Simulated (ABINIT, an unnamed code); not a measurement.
# AlHO2 (Pmn2_1): G0W0 with ABINIT, start to end

Wanted: ground state, empty states, screening and self-energy for AlHO2 (Pmn2_1).

Main program and level: ABINIT 10.8.3; LDA and many-body steps on it, plane waves.

This is a report of a sequence of runs, with most program output left out.

## 1. The starting structure

The structure is orthorhombic, space group Pmn2_1 (No. 31). The conventional cell has a = 2.832 Å, b = 4.224 Å, c = 4.712 Å, α = 90.00°, β = 90.00°, γ = 90.00°. Al has 6 O at 1.86 to 2.03 Å nearest. Nearest to H lie 1 O at 1.05 Å. Nearest to O lie 1 H at 1.50 Å and 3 Al at 1.86 to 1.88 Å. O has 1 H at 1.05 Å and 3 Al at 1.96 to 2.03 Å nearest. Farther neighbours and most contacts between anions are not listed.

The cell and positions come from the Crystallography Open Database and are kept as given unless a step says otherwise.

## 2. Ground state

This step: ABINIT 10.8.3; DFT, LDA, plane waves, norm-conserving pseudopotentials.

The ground-state density comes first.

File run.abi:

```
acell 3*1.0 Angstrom
rprim 
  2.832030000000 0.000000000000 0.000000000000
  0.000000000000 4.224170000000 0.000000000000
  0.000000000000 0.000000000000 4.712470000000
ntypat 3
znucl 13 1 8
natom 8
typat 1 1 2 2 3 3 3 3
xred 
  0.000000000000 0.725100000000 0.000000000000
  0.500000000000 0.274900000000 0.500000000000
  0.000000000000 0.800200000000 0.483400000000
  0.500000000000 0.199800000000 0.983400000000
  0.000000000000 0.501300000000 0.656000000000
  0.500000000000 0.498700000000 0.156000000000
  0.000000000000 0.000800000000 0.353000000000
  0.500000000000 0.999200000000 0.853000000000
pp_dirpath "pseudos"
pseudos "Al.upf, H.upf, O.upf"
ecut 36
ngkpt 8 6 4
nshiftk 1
shiftk 0 0 0
kptopt 1
chksymbreak 0
nband 24
occopt 1
tolvrs 1e-10
nstep 60
prtwf 0
optforces 0
optstress 0
indata_prefix "in"
outdata_prefix "out"
tmpdata_prefix "tmp"
```

On the command line:

```
> OMP_NUM_THREADS=1 mpirun -n 4 abinit run.abi > log
```

Wall time 91 s (4 MPI ranks of Arm Neoverse N1, shared host); peak memory 0.38 GiB; 6.1 min of CPU time.

Numbers from this step:

```
total energy               : -1967.5105 eV
gap                        : 6.012 eV
k of the valence top       : 0, 0, 0
k of the conduction bottom : 0, 0, 0
least direct gap           : 6.012 eV
```

The gap is direct, at Γ.

## 3. Bands along the symmetry lines

The cheap functional maps the bands first; the places of the edges decide which points the dearer methods must see.

File run.abi:

```
acell 3*1.0 Angstrom
rprim 
  2.832030000000 0.000000000000 0.000000000000
  0.000000000000 4.224170000000 0.000000000000
  0.000000000000 0.000000000000 4.712470000000
ntypat 3
znucl 13 1 8
natom 8
typat 1 1 2 2 3 3 3 3
xred 
  0.000000000000 0.725100000000 0.000000000000
  0.500000000000 0.274900000000 0.500000000000
  0.000000000000 0.800200000000 0.483400000000
  0.500000000000 0.199800000000 0.983400000000
  0.000000000000 0.501300000000 0.656000000000
  0.500000000000 0.498700000000 0.156000000000
  0.000000000000 0.000800000000 0.353000000000
  0.500000000000 0.999200000000 0.853000000000
pp_dirpath "pseudos"
pseudos "Al.upf, H.upf, O.upf"
ecut 36
iscf -2
irdden 1
kptopt 0
nkpt 52
kpt 
  0.00000000 0.00000000 0.00000000
  0.12500000 0.00000000 0.00000000
  0.25000000 0.00000000 0.00000000
  0.37500000 0.00000000 0.00000000
  0.50000000 0.00000000 0.00000000
  0.50000000 0.12500000 0.00000000
  0.50000000 0.25000000 0.00000000
  0.50000000 0.37500000 0.00000000
  0.50000000 0.50000000 0.00000000
  0.37500000 0.50000000 0.00000000
  0.25000000 0.50000000 0.00000000
  0.12500000 0.50000000 0.00000000
  0.00000000 0.50000000 0.00000000
  0.00000000 0.37500000 0.00000000
  0.00000000 0.25000000 0.00000000
  0.00000000 0.12500000 0.00000000
  0.00000000 0.00000000 0.00000000
  0.00000000 0.00000000 0.12500000
  0.00000000 0.00000000 0.25000000
  0.00000000 0.00000000 0.37500000
  0.00000000 0.00000000 0.50000000
  0.12500000 0.00000000 0.50000000
  0.25000000 0.00000000 0.50000000
  0.37500000 0.00000000 0.50000000
  0.50000000 0.00000000 0.50000000
  0.50000000 0.12500000 0.50000000
  0.50000000 0.25000000 0.50000000
  0.50000000 0.37500000 0.50000000
  0.50000000 0.50000000 0.50000000
  0.37500000 0.50000000 0.50000000
  0.25000000 0.50000000 0.50000000
  0.12500000 0.50000000 0.50000000
  0.00000000 0.50000000 0.50000000
  0.00000000 0.37500000 0.50000000
  0.00000000 0.25000000 0.50000000
  0.00000000 0.12500000 0.50000000
  0.00000000 0.00000000 0.50000000
  0.50000000 0.00000000 0.00000000
  0.50000000 0.00000000 0.12500000
  0.50000000 0.00000000 0.25000000
  0.50000000 0.00000000 0.37500000
  0.50000000 0.00000000 0.50000000
  0.00000000 0.50000000 0.00000000
  0.00000000 0.50000000 0.12500000
  0.00000000 0.50000000 0.25000000
  0.00000000 0.50000000 0.37500000
  0.00000000 0.50000000 0.50000000
  0.50000000 0.50000000 0.00000000
  0.50000000 0.50000000 0.12500000
  0.50000000 0.50000000 0.25000000
  0.50000000 0.50000000 0.37500000
  0.50000000 0.50000000 0.50000000
istwfk *1
nband 23
nbdbuf 2
tolwfr 1e-08
nstep 40
prtwf 0
prtvol 0
indata_prefix "in"
outdata_prefix "out"
tmpdata_prefix "tmp"
```

Run time: 48 s. Hardware: 4 MPI ranks; peak memory 0.34 GiB; 3.2 min of CPU time.

This step gave:

```
gap                        : 6.012 eV
k of the valence top       : 0, 0, 0
k of the conduction bottom : 0, 0, 0
least direct gap           : 6.012 eV
```

The gap is 6.012 eV, as in the run before at this level.

The electronic bands at the labelled points (eV, zero at the top of the highest filled band):

| point | band 13 | band 14 | band 15 | band 16 | band 17 | band 18 | band 19 | band 20 |
| --- | --- | --- | --- | --- | --- | --- | --- | --- |
| Γ | -1.03 | -0.58 | -0.22 | 0.00 | 6.01 | 8.97 | 9.11 | 10.57 |
| halfway | -2.29 | -1.80 | -0.51 | -0.47 | 8.05 | 10.43 | 11.19 | 11.23 |
| X | -2.29 | -2.29 | -1.19 | -1.19 | 10.57 | 10.57 | 10.96 | 10.96 |
| halfway | -2.29 | -2.29 | -0.73 | -0.73 | 10.61 | 10.61 | 11.18 | 11.18 |
| S | -1.68 | -1.68 | -0.61 | -0.61 | 10.61 | 10.61 | 11.18 | 11.18 |
| halfway | -1.47 | -1.37 | -1.16 | -0.18 | 9.63 | 10.06 | 10.39 | 10.71 |
| Y | -1.44 | -0.98 | -0.74 | -0.06 | 8.23 | 8.66 | 8.95 | 9.05 |
| halfway | -1.30 | -1.08 | -0.64 | -0.06 | 7.02 | 8.88 | 9.32 | 9.36 |
| Γ | -1.03 | -0.58 | -0.22 | 0.00 | 6.01 | 8.97 | 9.11 | 10.57 |
| halfway | -0.94 | -0.78 | -0.58 | -0.41 | 6.92 | 9.29 | 9.94 | 10.35 |
| Z | -0.93 | -0.93 | -0.73 | -0.73 | 8.59 | 8.59 | 10.79 | 10.79 |
| halfway | -1.51 | -1.51 | -0.77 | -0.77 | 9.60 | 9.60 | 11.24 | 11.24 |
| U | -1.67 | -1.67 | -0.66 | -0.66 | 9.76 | 9.76 | 9.98 | 9.98 |
| halfway | -1.50 | -1.50 | -0.67 | -0.67 | 8.98 | 8.98 | 10.18 | 10.18 |
| R | -1.99 | -1.99 | -0.76 | -0.76 | 9.41 | 9.41 | 9.93 | 9.93 |
| halfway | -1.87 | -1.87 | -0.79 | -0.79 | 9.92 | 9.92 | 10.34 | 10.34 |
| T | -1.30 | -1.30 | -1.05 | -1.05 | 9.37 | 9.37 | 9.65 | 9.65 |
| halfway | -0.93 | -0.93 | -0.79 | -0.79 | 8.67 | 8.67 | 10.86 | 10.86 |
| Z | -0.93 | -0.93 | -0.73 | -0.73 | 8.59 | 8.59 | 10.79 | 10.79 |
| jump to X | -2.29 | -2.29 | -1.19 | -1.19 | 10.57 | 10.57 | 10.96 | 10.96 |
| halfway | -1.80 | -1.80 | -1.00 | -1.00 | 10.30 | 10.30 | 10.61 | 10.61 |
| U | -1.67 | -1.67 | -0.66 | -0.66 | 9.76 | 9.76 | 9.98 | 9.98 |
| jump to Y | -1.44 | -0.98 | -0.74 | -0.06 | 8.23 | 8.66 | 8.95 | 9.05 |
| halfway | -1.38 | -1.14 | -0.91 | -0.45 | 8.69 | 9.14 | 9.25 | 9.28 |
| T | -1.30 | -1.30 | -1.05 | -1.05 | 9.37 | 9.37 | 9.65 | 9.65 |
| jump to S | -1.68 | -1.68 | -0.61 | -0.61 | 10.61 | 10.61 | 11.18 | 11.18 |

## 4. Empty states on the mesh, 4×2×2 mesh, 115 bands

The sums over transitions need many empty states on a uniform mesh; this step solves for them.

File run.abi:

```
acell 3*1.0 Angstrom
rprim 
  2.832030000000 0.000000000000 0.000000000000
  0.000000000000 4.224170000000 0.000000000000
  0.000000000000 0.000000000000 4.712470000000
ntypat 3
znucl 13 1 8
natom 8
typat 1 1 2 2 3 3 3 3
xred 
  0.000000000000 0.725100000000 0.000000000000
  0.500000000000 0.274900000000 0.500000000000
  0.000000000000 0.800200000000 0.483400000000
  0.500000000000 0.199800000000 0.983400000000
  0.000000000000 0.501300000000 0.656000000000
  0.500000000000 0.498700000000 0.156000000000
  0.000000000000 0.000800000000 0.353000000000
  0.500000000000 0.999200000000 0.853000000000
pp_dirpath "pseudos"
pseudos "Al.upf, H.upf, O.upf"
ecut 36
ngkpt 4 2 2
nshiftk 1
shiftk 0 0 0
kptopt 1
chksymbreak 0
irdden 1
istwfk *1
nband 115
prtvol 0
optdriver 6
gwr_task "HDIAGO"
paral_kgb 0
occopt 1
indata_prefix "in"
outdata_prefix "out"
tmpdata_prefix "tmp"
```

Wall time 3.3 min (4 MPI ranks); peak memory 3.6 GiB; 13 min of CPU time.

This step gave:

```yaml
gap: 6.011 eV
k_of_the_valence_top: 0, 0, 0
k_of_the_conduction_bottom: 0, 0, 0
least_direct_gap: 6.011 eV
k_points_computed: 12
lowest_point_of_the_top_converged_band_above_the_valence_top: 69.8400 eV
```

On this mesh the gap is 6.011 eV.

## 5. Screening, 4×2×2 mesh, 107 bands, screening to 176.9 eV

The RPA dielectric matrix is built and inverted for each q.

This step: RPA screening on LDA, plane waves, norm-conserving pseudopotentials.

Changes to run.abi since step 4:

```diff
@@ -26,10 +26,11 @@
 chksymbreak 0
-irdden 1
 istwfk *1
-nband 115
-prtvol 0
-optdriver 6
-gwr_task "HDIAGO"
-paral_kgb 0
 occopt 1
+irdwfk 1
+optdriver 3
+nband 107
+ecuteps 6.5
+inclvkb 2
+awtr 1
+symchi 1
 indata_prefix "in"
```

The job ended after 86 s (4 MPI ranks; peak memory 1.3 GiB).

This step gave:

```yaml
eps_infinity_with_local_fields_on_this_mesh_along_the_program_s_q_direction: 3.121
the_same_without_local_fields: 3.347
plasma_frequency: 27.98 eV
plane_waves_in_the_screening_matrix: 289
```

Local fields lower ε∞ by 7 %. On a Γ-centred mesh this coarse the value itself is usually too large, while a short band sum pulls it down.

## 6. Self-energy, 4×2×2 mesh, 107 bands, screening to 176.9 eV

The self-energy is evaluated for the states that the input lists, and the levels follow from it, in one-shot runs by the linearised quasiparticle equation.

This step: G0W0 on LDA, plane waves, norm-conserving pseudopotentials.

Changes to run.abi since step 5:

```diff
@@ -29,8 +29,15 @@
 irdwfk 1
-optdriver 3
+optdriver 4
 nband 107
+gwcalctyp 0
+ecutsigx 36
+symsigma 1
+nkptgw 1
+kptgw 
+  0.0000000000 0.0000000000 0.0000000000
+bdgw 
+  15 18
 ecuteps 6.5
-inclvkb 2
-awtr 1
-symchi 1
+irdscr 1
+ppmodel 1
 indata_prefix "in"
```

The job ended after 13 s (4 MPI ranks; peak memory 1.1 GiB).

Numbers from this step:

```
G0W0 gap on the points computed              : 8.479 eV
starting gap on the mesh                     : 6.011 eV
k of the valence top                         : 0, 0, 0
k of the conduction bottom                   : 0, 0, 0
Z at the valence top                         : 0.815
Z at the conduction bottom                   : 0.851
least direct G0W0 gap on the computed points : 8.479 eV
```

The gap on the mesh goes from 6.01 eV to 8.48 eV, a correction of +2.47 eV.

Limits: finite bands, cutoff and mesh; coarse k mesh. v1 is the top filled band, c1 the lowest empty one. Levels before and after the correction, in eV, zero at the valence-band top of each column:

|  | conduction bottom | valence top |
| --- | --- | --- |
| Kohn-Sham | 6.01 | 0.00 |
| G0W0 | 8.48 | 0.00 |

|  | level | energy (eV) |
| --- | --- | --- |
| Kohn-Sham | Γ v2 | -0.223 |
| Kohn-Sham | Γ v1 | 0.000 |
| Kohn-Sham | Γ c1 | 6.011 |
| Kohn-Sham | Γ c2 | 8.967 |
| G0W0 | Γ v2 | -0.237 |
| G0W0 | Γ v1 | 0.000 |
| G0W0 | Γ c1 | 8.479 |
| G0W0 | Γ c2 | 11.545 |

## 7. Where the time went

Times are wall times on 4 MPI ranks of Arm Neoverse N1, shared host, good to a factor of about two.

| step | time | share | memory (GiB) |
| --- | --- | --- | --- |
| ground state | 91 s | 21 % | 0.38 |
| bands along the symmetry lines | 48 s | 11 % | 0.34 |
| empty states on the mesh | 3.3 min | 45 % | 3.6 |
| screening | 86 s | 20 % | 1.3 |
| self-energy | 13 s | 3 % | 1.1 |

## 8. Results

```yaml
lda_gap: 6.01 eV, direct
g0w0_gap_on_the_mesh: 8.48 eV
gw_settings: 4×2×2 mesh, 107 bands, screening to 176.9 eV, Godby-Needs plasmon pole
known_limits: not at the basis limit; coarse k mesh
```

G0W0 moves the gap on the mesh from 6.01 eV to 8.48 eV (+2.47 eV), with Z of 0.81 and 0.85 at the edges. Local fields lower the RPA ε∞ on this mesh from 3.35 to 3.12; a Γ-centred mesh this coarse tends to raise both, most where the direct gap is narrow, while a short band sum lowers them. Only 1 of the mesh's irreducible points was corrected, so a valley elsewhere could overtake. The dearest step here is «empty states on the mesh». Bands and cutoff are finite, so the gap is not at the basis limit. The miss can reach some tenths of an eV and take either sign; the mesh is an error of its own. In the G0W0 run levels were corrected at 1 k point alone, so a gap called «on the mesh» is the least over those, and an edge elsewhere would be missed. The 4×2×2 mesh is coarse for this cell, which bears on the long-range parts of exchange and screening.

[Paths, hosts, dates, memory and timing lines, banners, echoed tables and standing remarks are left out of the program output.]

[Logs are printed without paths, hosts, clocks, repeated set-up lines and the standing remarks that a program may print on its own settings, such as how far it seeks lower states.]

[Runs of the session that timed out or met a known fault of the program may be left out.]

[Hosts, paths, dates, database ids (printed as entryN), source tags and the programs' standing remarks are cut or masked in the printed files.]

[G0W0 gaps are taken among the corrected bands and points alone; a level outside them can change the order at an edge.]

[Where the unnamed code stands beside ABINIT at settings called matched, ABINIT's density can come from a denser mesh and the files from another edition; pairs whose starting gaps differed by over 0.03 eV were left out, so agreement reads better than it is.]
